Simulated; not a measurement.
# Ga2O3: band edges, effective masses and transport

How do electrons and holes move in Ga2O3? Find the band edges, their curvature and the transport coefficients against doping.

Method: DFT PBEsol, scalar-relativistic, plane waves, PAW; PAW set soft_1.

**Measured values to reproduce.**

“Photoelectric Studies as the Key to Understanding the Nonradiative Processes in Chromium Activated NIR Materials” (2024, pmc:11328124) reports for Ga2O3, beta, monoclinic, by diffuse reflectance, Tauc plot (solid-state synthesised powder, 1400 C in air, 300 K): band gap (optical gap, direct-transition analysis, x = 0.0) 4.6 eV [Direct-transition Tauc analysis of powder; fundamental gap is indirect, about 0.04 eV …].

For Ga2O3, beta, monoclinic (bulk crystal), “Cd acceptors in Ga2O3, an atomistic view” (2019, arxiv:1908.09569) quotes earlier work: effective mass (electron, conduction band minimum at Gamma) 0.28 m_e [literature value quoted in passing in the theory part; direction and method not stated].

Most raw output is cut from this account.

### Step 1. Starting point

It takes space group C2/m (No. 12, monoclinic). Conventional cell: a = 12.214 Å, b = 3.037 Å, c = 5.798 Å, α = 90.00°, β = 103.83°, γ = 90.00°. Nearest to Ga lie 4 O at 1.83 to 1.86 Å. Nearest to Ga lie 6 O at 1.94 to 2.07 Å. Nearest to O lie 3 Ga at 1.83 to 1.94 Å. O has 4 Ga at 1.86 to 2.07 Å nearest. Nearest to O lie 3 Ga at 1.83 to 1.94 Å. Farther neighbours and most contacts between anions are not listed.

As a file:

```cif
data_structure
_symmetry_space_group_name_H-M 'C2/m'
_symmetry_Int_Tables_number 12
_cell_length_a 12.2140
_cell_length_b 3.0371
_cell_length_c 5.7981
_cell_angle_alpha 90.000
_cell_angle_beta 103.830
_cell_angle_gamma 90.000
_cell_volume 208.85
loop_
_atom_site_label
_atom_site_type_symbol
_atom_site_symmetry_multiplicity
_atom_site_Wyckoff_symbol
_atom_site_fract_x
_atom_site_fract_y
_atom_site_fract_z
_atom_site_occupancy
Ga1 Ga 4 i 0.09050 0.00000 0.79460 1
Ga2 Ga 4 i 0.15866 0.50000 0.31402 1
O1 O 4 i 0.16450 0.00000 0.10980 1
O2 O 4 i 0.17330 0.00000 0.56320 1
O3 O 4 i 0.49590 0.00000 0.25660 1
```

### Step 2. A first look on a coarse mesh

A coarse mesh with broad smearing shows cheaply whether there is a gap and how far the cell is from rest. The later settings follow from it.

input.yaml reads:

```yaml
crystal:
  lattice:
    - [6.107, -1.51855, 0.0]
    - [6.107, 1.51855, 0.0]
    - [-1.3859888959, 0.0, 5.630008738]
  atoms:
    - { symbol: Ga, position: [0.0905, 0.0905, 0.7946] }
    - { symbol: Ga, position: [0.9095, 0.9095, 0.2054] }
    - { symbol: Ga, position: [0.65866, 0.65866, 0.31402] }
    - { symbol: Ga, position: [0.34134, 0.34134, 0.68598] }
    - { symbol: O, position: [0.1645, 0.1645, 0.1098] }
    - { symbol: O, position: [0.8355, 0.8355, 0.8902] }
    - { symbol: O, position: [0.1733, 0.1733, 0.5632] }
    - { symbol: O, position: [0.8267, 0.8267, 0.4368] }
    - { symbol: O, position: [0.4959, 0.4959, 0.2566] }
    - { symbol: O, position: [0.5041, 0.5041, 0.7434] }
kpoints:
  mp_grid: { grid: [6, 6, 4] }
hamiltonian:
  xc: pbesol
  pseudopotentials: { kind: paw, paw: { folder: soft_1 }, xc_functional: pbe }
scf:
  occupations: { method: gaussian, width: 0.1 }
output:
  forces: true
  stress: true
  eigenvalues: true
basis:
  ecutwfc: 600.0
```

On the command line:

```bash
$ dft run input.yaml --threads 8 --pin off --max-ram 16384MiB --backend cpu --events-out ev --progress --plain --runs-dir out
```

Wall time 4.8 s (8 threads of Arm Neoverse V1, shared host); peak memory 0.9 GiB.

This step gave:

* free energy: -18341.8853 eV
* pressure: 2.480 GPa
* energy per atom: -1834.1885 eV
* volume per atom: 10.44 Å³/atom
* VBM k: -0.5, -0.5, -0.5
* CBM k: 0, 0, 0
* gap on the ground-state mesh: 2.349 eV
* direct gap on the ground-state mesh: 2.360 eV

Force by atom:

```
atom  x (eV/Å)  y (eV/Å)  z (eV/Å)   size
 Ga1     0.055     0.000     0.065  0.085
 Ga2    -0.055     0.000    -0.065  0.085
 Ga3    -0.018     0.000     0.054  0.057
 Ga4     0.018     0.000    -0.054  0.057
  O5     0.088     0.000    -0.051  0.101
  O6    -0.088     0.000     0.051  0.101
  O7     0.021     0.000    -0.056  0.060
  O8    -0.021     0.000     0.056  0.060
  O9     0.110     0.000     0.026  0.113
 O10    -0.110     0.000    -0.026  0.113
```

The cell starts compressed (2.5 GPa), and the mesh shows a gap of 2.35 eV.

### Step 3. Relaxation

Gaps and masses hang on the geometry, which is therefore relaxed at this level first.

Edit input.yaml of step 2 so:

```diff
@@ -17,3 +17,3 @@
 kpoints:
-  mp_grid: { grid: [6, 6, 4] }
+  mp_grid: { grid: [8, 8, 4] }
 hamiltonian:
@@ -22,3 +22,3 @@
 scf:
-  occupations: { method: gaussian, width: 0.1 }
+  occupations: { method: gaussian, width: 0.02 }
 output:
@@ -27,3 +27,12 @@
   eigenvalues: true
+  write_density: true
+  write_potential: true
+  elf: true
+  volumetric_format: npy
 basis:
   ecutwfc: 600.0
+relax:
+  adjacent_minimum: "off"
+  f_tol: 0.005
+  max_steps: 80
+  cell: { stress_tol: 0.05 }
```

Wall time 46 s (8 threads); peak memory 1.1 GiB; 6 min of CPU time.

Relaxation path:

```
step  energy less that of the first step (eV)  largest force component (eV/Å)  pressure (GPa)  volume (Å³)
   1                                   0.0000                          0.1102            2.48       104.42
   2                                  -0.0084                          0.0564            1.09       105.10
   3                                  -0.0108                          0.0200            0.00       105.62
   4                                  -0.0107                          0.0409            0.01       105.59
   5                                  -0.0109                          0.0035           -0.01       105.60
  6*                                  -0.0110                          0.0035           -0.01       105.60
```

Relaxation steps marked * repeat the geometry before them on a plane-wave basis chosen anew for their cell, so energy and pressure can jump there. Relaxation step 4 was tried and not accepted.

Forces are held to the 4 operations that the run works with; a distortion that breaks them can't arise in this run.

```
     cell as run  before   after  change
           a (Å)   6.293   6.325  +0.5 %
           b (Å)   6.293   6.325  +0.5 %
           c (Å)   5.798   5.811  +0.2 %
           α (°)  103.41  103.30  -0.1 %
           β (°)  103.41  103.30  -0.1 %
           γ (°)   27.93   27.88  -0.2 %
volume (Å³/atom)   10.44   10.56  +1.1 %
```

The atoms that moved most (Å, as changes of fractional coordinates times the final cell):

```
atom      dx     dy      dz  length
  O5   0.010  0.000  -0.002   0.010
  O6  -0.010  0.000   0.002   0.010
  O9   0.005  0.000  -0.004   0.007
 O10  -0.005  0.000   0.004   0.007
```

Numbers from this step:

- free energy: -18341.8970 eV
- pressure: -0.009384 GPa
- energy per atom: -1834.1897 eV
- volume per atom: 10.56 Å³/atom
- VBM k: 0.375, -0.5, -0.5
- gap on the ground-state mesh: 2.233 eV
- direct gap on the ground-state mesh: 2.248 eV

Valence density in the ac plane of the conventional cell at fractional y = 0.000, with atoms of Ga and O within 0.2 Å of it. It is the smooth field of the valence electrons, not physical close to the nuclei.

Ten steps, logarithmic in the rise over the least value, from '0' (0 e/Å³) to '9' (35 e/Å³), each cell a mean:
```
00122210000000000000000000024553100
01354210000000001121100000135653100
02797300000121112443100000135542000
13897210002464224664100000023321000
12553222114896224653100000001100000
01112454224885123431000000000000000
00013565312442011110000000001221000
00013564211110000000000000024542000
00012332000000000000001221146652000
00001110000000001221125752246642100
00000000000000013553248972123322321
00000111000000125663248851111136751
00002343100000135652123310000159961
00014664200000023321001100000147731
00024664100000001100000000000123210
00023442000000000000000000002332100
```
Columns run along a (12.3 Å), rows up along c (5.8 Å), edges of the conventional cell, whose origin can differ from the input's. Atoms in or near the plane, at fractional coordinates: Ga at (0.09, 0.80), Ga at (0.91, 0.20), Ga at (0.66, 0.31), Ga at (0.34, 0.69), O at (0.17, 0.11), O at (0.83, 0.89), O at (0.17, 0.56), O at (0.83, 0.44), O at (0.50, 0.26), O at (0.50, 0.74).

ELF in the ac plane of the conventional cell at fractional y = 0.000, with atoms of Ga and O within 0.2 Å of it. It is the smooth field of the valence electrons, not physical close to the nuclei.

Ten even steps from '0' (0.02) to '9' (0.83), each cell a mean:
```
01234664100000000232100000489888510
01111221000011015887410001798589510
11000110001111148998620002798897300
11000233211101269668620001478863000
11102578521000279688510000123210000
11126889731000269997200000001121000
00158758831111146752000000025775100
00269878621111001100000110268997300
00158986200000001232111111587688310
00024542000000036897310002597786211
00001111000000269998410001489862111
10002455310001478578410001256420001
00037899730001488798311111011100001
00269779940001379985111110001110011
00389679830000146641000000013332111
00369998510000001000000000147876310
```
Columns run along a (12.3 Å), rows up along c (5.8 Å), edges of the conventional cell, whose origin can differ from the input's. Atoms in or near the plane, at fractional coordinates: Ga at (0.09, 0.80), Ga at (0.91, 0.20), Ga at (0.66, 0.31), Ga at (0.34, 0.69), O at (0.17, 0.11), O at (0.83, 0.89), O at (0.17, 0.56), O at (0.83, 0.44), O at (0.50, 0.26), O at (0.50, 0.74).

Electrostatic potential energy in the ac plane of the conventional cell at fractional y = 0.000, with atoms of Ga and O within 0.2 Å of it. With pseudopotentials it is smooth inside the atoms' cores, unlike the true potential.

Ten even steps from '0' (-31 eV) to '9' (39 eV), each cell a mean:
```
65444456666666666666666666652004666
54576455666555566555555666640004666
45899545655444454213555666640025665
45998455554686441001555666654456665
44775445546998441003556666665556665
54444201446996453235666666665556665
55553000444654566666666666665556666
66653001554445566666665555552125666
66665335555556666666554444520014555
56666555666666666555546874420024445
56666556666666653113459994542344544
56665555666665540003469974555458974
56665213666655540014446545565479974
56662001566655553356544455665469854
66651002666666666666655566665445445
66553125666666666666666666665434556
```
Columns run along a (12.3 Å; values clipped at the 3rd and 97th percentile), rows up along c (5.8 Å), edges of the conventional cell, whose origin can differ from the input's. Atoms in or near the plane, at fractional coordinates: Ga at (0.09, 0.80), Ga at (0.91, 0.20), Ga at (0.66, 0.31), Ga at (0.34, 0.69), O at (0.17, 0.11), O at (0.83, 0.89), O at (0.17, 0.56), O at (0.83, 0.44), O at (0.50, 0.26), O at (0.50, 0.74).

### Step 4. Tight relaxation

The runs that follow take small differences, which need a base closer to rest than an ordinary relaxation gives.

input.yaml reads:

```yaml
crystal:
  lattice:
    - [6.1386932213, -1.5236579787, 0.0088350813]
    - [6.1386932213, 1.5236579787, 0.0088350813]
    - [-1.3850366883, 0.0, 5.6431117693]
  atoms:
    - { symbol: Ga, position: [0.090458874, 0.090458874, 0.7952845001] }
    - { symbol: Ga, position: [0.909541126, 0.909541126, 0.2047154999] }
    - { symbol: Ga, position: [0.6587657866, 0.6587657866, 0.3143771728] }
    - { symbol: Ga, position: [0.3412342134, 0.3412342134, 0.6856228272] }
    - { symbol: O, position: [0.1652603894, 0.1652603894, 0.1094122665] }
    - { symbol: O, position: [0.8347396106, 0.8347396106, 0.8905877335] }
    - { symbol: O, position: [0.1732209357, 0.1732209357, 0.562760513] }
    - { symbol: O, position: [0.8267790643, 0.8267790643, 0.437239487] }
    - { symbol: O, position: [0.4962535137, 0.4962535137, 0.2558715081] }
    - { symbol: O, position: [0.5037464863, 0.5037464863, 0.7441284919] }
kpoints:
  mp_grid: { grid: [8, 8, 4] }
hamiltonian:
  xc: pbesol
  pseudopotentials: { kind: paw, paw: { folder: soft_1 }, xc_functional: pbe }
scf:
  occupations: { method: fixed }
output:
  forces: true
  stress: true
  eigenvalues: true
basis:
  ecutwfc: 600.0
relax:
  adjacent_minimum: "off"
  f_tol: 0.001
  max_steps: 60
  cell: { stress_tol: 0.01 }
```

Run time: 26 s. Hardware: 8 threads; peak memory 1.1 GiB.

Little changed from the start: no atom moved by 0.005 Å and no cell edge by 0.1 %.

Numbers from this step:

- pressure: -0.001134 GPa

### Step 5. Band mesh and path

A mesh of 8×8×6 points at fixed density shows where the extrema lie and feeds the interpolation.

input.yaml reads:

```yaml
crystal:
  lattice:
    - [6.1391274865, -1.5236898584, 0.0085403048]
    - [6.1391274865, 1.5236898584, 0.0085403048]
    - [-1.3854047409, 0.0, 5.6424815482]
  atoms:
    - { symbol: Ga, position: [0.0904513495, 0.0904513495, 0.795258927] }
    - { symbol: Ga, position: [0.9095486505, 0.9095486505, 0.204741073] }
    - { symbol: Ga, position: [0.6587622986, 0.6587622986, 0.3144113214] }
    - { symbol: Ga, position: [0.3412377014, 0.3412377014, 0.6855886786] }
    - { symbol: O, position: [0.1652468084, 0.1652468084, 0.1094465284] }
    - { symbol: O, position: [0.8347531916, 0.8347531916, 0.8905534716] }
    - { symbol: O, position: [0.173232955, 0.173232955, 0.5627866135] }
    - { symbol: O, position: [0.826767045, 0.826767045, 0.4372133865] }
    - { symbol: O, position: [0.4962597409, 0.4962597409, 0.255961855] }
    - { symbol: O, position: [0.5037402591, 0.5037402591, 0.744038145] }
kpoints:
  mp_grid: { grid: [8, 8, 4] }
  band_path:
    path:
      - [[0.0, 0.0, 0.0], [-0.26631722, 0.26631722, 0.0]]
      - [[-0.73368278, -0.26631722, 0.0], [-0.5, -0.5, 0.0], [0.0, 0.0, 0.0], [-0.5, -0.5, 0.5], [-0.74185855, -0.25814145, 0.5]]
      - [[-0.25814145, 0.25814145, 0.5], [0.0, 0.0, 0.5], [0.0, 0.0, 0.0]]
      - [[-0.5, 0.0, 0.5], [0.0, 0.0, 0.0], [-0.5, 0.0, 0.0]]
    npoints: 8
hamiltonian:
  xc: pbesol
  pseudopotentials: { kind: paw, paw: { folder: soft_1 }, xc_functional: pbe }
scf:
  occupations: { method: gaussian, width: 0.01 }
  n_extra_bands: 16
output:
  eigenvalues: true
  boltztrap: { nscf_kmesh: [8, 8, 6] }
basis:
  ecutwfc: 600.0
checkpoint:
  read: start.run
  write: ck
  compress: false
  write_wavefunctions: false
  write_every: 100000
```

It took 14 s on 8 threads; peak memory 1.1 GiB.

Electronic bands along the path, in eV, zero at the Fermi level of the run; v1 is the highest filled band, c1 the lowest empty one:

```
     point     v4     v3     v2     v1    c1    c2    c3    c4
         Γ  -1.79  -1.60  -1.41  -1.13  1.12  4.43  5.43  5.47
   halfway  -2.19  -1.83  -1.74  -1.15  3.62  5.07  5.78  6.63
         C  -1.99  -1.87  -1.60  -1.22  4.50  5.18  5.66  5.85
jump to C2  -1.99  -1.87  -1.60  -1.22  4.50  5.18  5.66  5.85
   halfway  -1.97  -1.72  -1.59  -1.20  4.11  4.18  5.44  6.12
        Y2  -1.80  -1.80  -1.53  -1.27  3.31  3.55  4.53  5.29
   halfway  -1.81  -1.79  -1.70  -1.19  1.99  4.25  4.98  5.42
         Γ  -1.79  -1.60  -1.41  -1.13  1.12  4.43  5.43  5.47
   halfway  -1.82  -1.73  -1.65  -1.20  2.36  4.39  5.21  5.51
        M2  -1.77  -1.73  -1.71  -1.12  3.91  4.04  4.96  5.26
   halfway  -2.01  -1.96  -1.77  -1.24  5.03  5.11  5.87  6.20
         D  -2.25  -2.02  -1.98  -1.75  5.65  5.72  6.39  6.77
jump to D2  -2.25  -2.02  -1.98  -1.75  5.65  5.72  6.39  6.77
   halfway  -2.22  -1.94  -1.53  -1.53  4.59  4.74  6.63  6.88
         A  -1.78  -1.76  -1.62  -1.42  3.50  3.63  5.46  5.93
   halfway  -1.78  -1.69  -1.59  -1.38  2.07  4.59  5.24  5.64
         Γ  -1.79  -1.60  -1.41  -1.13  1.12  4.43  5.43  5.47
jump to L2  -2.22  -2.18  -1.86  -1.77  5.63  5.67  6.55  6.74
   halfway  -2.16  -1.96  -1.54  -1.41  3.87  5.22  6.09  6.71
         Γ  -1.79  -1.60  -1.41  -1.13  1.12  4.43  5.43  5.47
   halfway  -2.17  -1.86  -1.64  -1.15  3.47  5.03  5.69  6.71
        V2  -1.88  -1.84  -1.59  -1.23  4.37  5.24  5.96  6.21
```

The path shows an indirect gap of 2.23 eV (valence top between M2 and D, conduction bottom at Γ). The least direct gap is 2.25 eV.

### Step 6. Locating the extrema

An extremum need not lie on a mesh point. Small steps around each candidate give slope and curvature, and a Newton step moves towards the true extremum.

input.yaml, the sections that differ from step 5:

```yaml
kpoints:
  mp_grid: { grid: [8, 8, 4] }
output:
  eigenvalues: true
  eigenstates:
    kpoints:
      - [0.375, -0.5, -0.5]
      - [0.465637384, -0.409362616, -0.520453959]
      - [0.352504415, -0.477504415, -0.5]
      - [0.375126088, -0.499873912, -0.41669504]
      - [0.423183529, -0.42000291, -0.514463133]
      - [0.45499709, -0.451816471, -0.514463133]
      - [0.439179467, -0.435820533, -0.455557631]
      - [0.439001151, -0.435998849, -0.573368635]
      - [0.359182377, -0.484004062, -0.441094498]
      - [0.359004062, -0.484182377, -0.558905502]
      - [0.284362616, -0.590637384, -0.479546041]
      - [0.397495585, -0.522495585, -0.5]
      - [0.374873912, -0.500126088, -0.58330496]
      - [0.326816471, -0.57999709, -0.485536867]
      - [0.29500291, -0.548183529, -0.485536867]
      - [0.310820533, -0.564179467, -0.544442369]
      - [0.310998849, -0.564001151, -0.426631365]
      - [0.390817623, -0.515995938, -0.558905502]
      - [0.390995938, -0.515817623, -0.441094498]
# crystal, hamiltonian, scf, basis, checkpoint: as in step 5
```

The job ended after 5.9 s (8 threads; peak memory 1.1 GiB).

### Step 7. Search between mesh points

input.yaml, the sections that differ from step 6:

```yaml
output:
  eigenvalues: true
  eigenstates:
    kpoints:
      - [0.449461975, -0.451843988, -0.478092514]
      - [0.479674437, -0.421631527, -0.4849105]
      - [0.441963447, -0.44434546, -0.478092514]
      - [0.449504004, -0.451801959, -0.450324194]
      - [0.465523151, -0.425178292, -0.482913558]
      - [0.476127672, -0.435782812, -0.482913558]
      - [0.470855131, -0.430450833, -0.463278391]
      - [0.470795692, -0.430510271, -0.502548726]
      - [0.444189434, -0.446512009, -0.458457347]
      - [0.444129996, -0.446571447, -0.497727681]
      - [0.419249514, -0.48205645, -0.471274528]
      - [0.456960503, -0.459342517, -0.478092514]
      - [0.449419946, -0.451886018, -0.505860834]
      - [0.433400799, -0.478509685, -0.47327147]
      - [0.422796278, -0.467905165, -0.47327147]
      - [0.428068819, -0.473237144, -0.492906637]
      - [0.428128258, -0.473177706, -0.453636302]
      - [0.454734516, -0.457175968, -0.497727681]
      - [0.454793954, -0.457116529, -0.458457347]
# crystal, kpoints, hamiltonian, scf, basis, checkpoint: as in step 6
```

Wall time 5.8 s (8 threads); peak memory 1.1 GiB; 44 s of CPU time.

(Continued in part 2 of 3.)

[Launcher and loader lines and one remark on files are left out of these logs.]

[Logs are printed without paths, hosts, clocks, repeated set-up lines and the standing remarks that a program may print on its own settings, such as how far it seeks lower states.]

[Hosts, paths, dates, database ids (printed as entryN), source tags and the programs' standing remarks are cut or masked in the printed files.]
